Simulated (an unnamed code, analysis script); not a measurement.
# GdPdN: energy against the total moment, part 3 of 3

Wanted: E(M), the field that holds each moment, and the spin susceptibility of GdPdN.

unnamed code; PBE with U = 4.2 eV on Gd f (ortho-atomic projectors), PAW set soft_1.

So far. Step 3 (The same state on a denser mesh): The run ends ferromagnetic, with a net moment of 14.1 μB a cell, against 14.3 μB on the first mesh. Step 4 (The non-magnetic reference): The free collinear run lies 17047 meV below it.

### 10. Total moment fixed at 16 μB

Level of this step: unnamed-code DFT, collinear, total moment fixed by two Fermi levels; PBE+U, PAW set soft_1; PAW set soft_1 (unnamed code).

input.yaml

```yaml
crystal:
  lattice:
    - [4.091719, 0.0, 0.0]
    - [-2.04586, 3.543533, 0.0]
    - [0.0, 0.0, 7.526577]
  atoms:
    - { symbol: Gd, position: [0.0, 0.0, 0.0], spin: 8.0 }
    - { symbol: Gd, position: [0.0, 0.0, 0.5], spin: 8.0 }
    - { symbol: "N", position: [0.66666667, 0.33333333, 0.25] }
    - { symbol: "N", position: [0.33333333, 0.66666667, 0.75] }
    - { symbol: Pd, position: [0.66666667, 0.33333333, 0.75] }
    - { symbol: Pd, position: [0.33333333, 0.66666667, 0.25] }
magnetization:
  spin_polarized: true
  initial_magnetization: 16.0
  spin_locking: { lock_magnetization: hard }
kpoints:
  mp_grid: { grid: [11, 11, 5] }
hamiltonian:
  xc: pbe
  hubbard:
    projectors: ortho-atomic
    sites: [{ species: Gd, l: f, u_eff: 4.2 }]
  pseudopotentials: { kind: paw, paw: { folder: soft_1 } }
scf:
  occupations: { method: fermi_dirac, width: 0.02 }
  max_iter: 120
  convergence: { dr2_threshold: 1.0e-08 }
basis:
  ecutwfc: 420.0
```

Started as:

```console
dft run input.yaml --threads 1 --pin off --max-ram 2560MiB --backend cpu --events-out ev --progress --plain --runs-dir out
```

Numbers of over 12 decimals in the logs are rounded to 6 here.

The log of the run:

```text
[...]
Crystal: 6 atoms, lattice volume = 109.129 Å³
Basis set: ecut = 420 eV, 2113 PW (Γ)
Bands: 59, of which v1, the nominal top of the filled ones, is band 41 counted from 1 (40 counted from 0)
Symmetry: 24 space group operations
[...]
k-points: 48 of 605
[...]
Starting moments: Σ|m| = 16 μB on 2 of 6 sites
[...]
Per-site moments (μB) at R_I (Å): [(7.201788, 1.245812), (7.201788, 1.245812), (0.190686, 0.974472), (0.190686, 0.974472), (0.165118, 0.974472), (0.165118, 0.974472)]
Free energy (F): -33379.252458 eV
[...]
Internal energy: -33379.243170 eV  (E = F + TS)
E sigma→0 (E₀):  -33379.247814 eV
Entropy (-TS):   -0.009288 eV (-1.548 meV/atom)
Fermi energy:    13.779577 (↑ 14.538334, ↓ 13.020819) eV
[...]
Occupation matrices written to <dir>
[key lines of the parts left out:]
SCF converged after 14 iterations
Magnetization: 16.0000 μB (49.0000 up, 33.0000 down)
```

The job ended after 64 s (1 thread of Arm Neoverse V1, shared host; peak memory 0.76 GiB).

The energy is -16133 meV from the state without spin, and the largest site carries 7.20 μB.

3 more runs differ from these in the same keys alone and are tabled below.

### 11. Another try

A test of how the program answers to a changed input.

input.yaml, the sections that differ from step 10:

```yaml
crystal:
  lattice:
    - [4.091719, 0.0, 0.0]
    - [-2.04586, 3.543533, 0.0]
    - [0.0, 0.0, 7.526577]
  atoms:
    - { symbol: Gd, position: [0.0, 0.0, 0.0], spin: 4.4445 }
    - { symbol: Gd, position: [0.0, 0.0, 0.5], spin: 4.4445 }
    - { symbol: "N", position: [0.66666667, 0.33333333, 0.25] }
    - { symbol: "N", position: [0.33333333, 0.66666667, 0.75] }
    - { symbol: Pd, position: [0.66666667, 0.33333333, 0.75] }
    - { symbol: Pd, position: [0.33333333, 0.66666667, 0.25] }
magnetization:
  spin_polarized: true
  initial_magnetization: 8.889
  spin_locking: { lock_magnetization: hard }
scf:
  occupations: { method: fermi_dirac, width: 0.3 }
  max_iter: 120
  convergence: { dr2_threshold: 1.0e-08 }
  n_extra_bands: 0
# kpoints, hamiltonian, basis: as in step 10
```

Started as:

```console
dft run input.yaml --threads 2 --pin off --max-ram 5120MiB --backend cpu --events-out ev --progress --plain --runs-dir out
```

The log of the run:

```text
Error: inconsistent input (scf.n_extra_bands, scf.occupations.method, magnetization.spin_locking.lock_magnetization): n_bands = 46 leaves no empty band above the 46 bands that the fuller spin channel occupies (lock_magnetization: hard holds 45.4445 of the deck's 82 electrons in it), and the occupations search for the Fermi level (a smearing at a finite width, or tetrahedra): a level found among occupied bands alone can fill a metal as an insulator; raise scf.n_extra_bands until at least 47 bands are solved (omitted, it auto-derives to 59) (see scf.n_extra_bands in the input reference)
```

Wall time 0.06 s (2 threads); peak memory 0.07 GiB.

The run ended with an error.

The program's message: “Error: inconsistent input (scf.n_extra_bands, scf.occupations.method, magnetization.spin_locking.lock_magnetization): n_bands = 46 leaves no empty band above the 46 bands that the fuller spin channel …”

The change that led to it: scf.n_extra_bands = 0 and scf.occupations = {"method": "fermi_dirac", "width": 0.3}.

### 12. Analysis

The energy less the state without spin by total moment:

```
total moment (μB/cell)  energy less the state without spin (meV/cell)
                  0.00                                              0
                 10.67                                         -14504
                 12.44                                         -16198
                 14.22                                         -17036
                 16.00                                         -16133
```

The field that holds a moment is half the difference of the two Fermi levels over μB.

Table of field that holds the moment by total moment:

```
total moment (μB/cell)  field that holds the moment (T)
                 10.67                           -18121
                 12.44                           -14836
                 14.22                             2332
                 16.00                            13108
```

Site moments:

```
total (μB)  Gd no. 1 (μB)  Gd no. 2 (μB)  N no. 3 (μB)  N no. 4 (μB)  Pd no. 5 (μB)  Pd no. 6 (μB)
     10.67          6.761          6.761       -0.5729       -0.5729        -0.3925        -0.3925
     12.44          6.902          6.902       -0.3044       -0.3044        -0.2101        -0.2101
     14.22          7.062          7.062       -0.0616       -0.0616        -0.0425        -0.0425
        16          7.202          7.202        0.1907        0.1907         0.1651         0.1651
```

The curve does not join the state without spin smoothly (the slope dE/dM at the first moment does not lead to it, since local moments or a jump lie between), so that state is only the zero of energy, and no Stoner or Landau analysis is made.

### 13. Results

- state of the free run: ferromagnetic
- net moment of the free run: 14.1 μB
- energy of the free run from the state without spin: -17047 meV a cell
- lowest of the fixed moments tried: M = 14.222 μB, -17036 meV

In words: At this level the system is magnetic: the free run keeps 7.05 μB on the largest site. No other order was typed. The free run, at 14.1 μB, lies 17047 meV under the state without spin and so below every fixed moment tried: the minimum falls between two of them. Among the fixed moments, E(M) falls 17036 meV below the state without spin and is lowest near 14.222 μB on this grid. The field acts on spins alone. The 9 fixed-moment runs took 35 min of wall time, added up.

[Logs and program files are shortened in this print: banners, set-up blocks, solver, clock and traceback lines can be left out without a mark of their own.]

[Logs are printed without paths, hosts, clocks, repeated set-up lines and the standing remarks that a program may print on its own settings, such as how far it seeks lower states.]

[Hosts, paths, dates, database ids (printed as entryN), source tags and the programs' standing remarks are cut or masked in the printed files.]
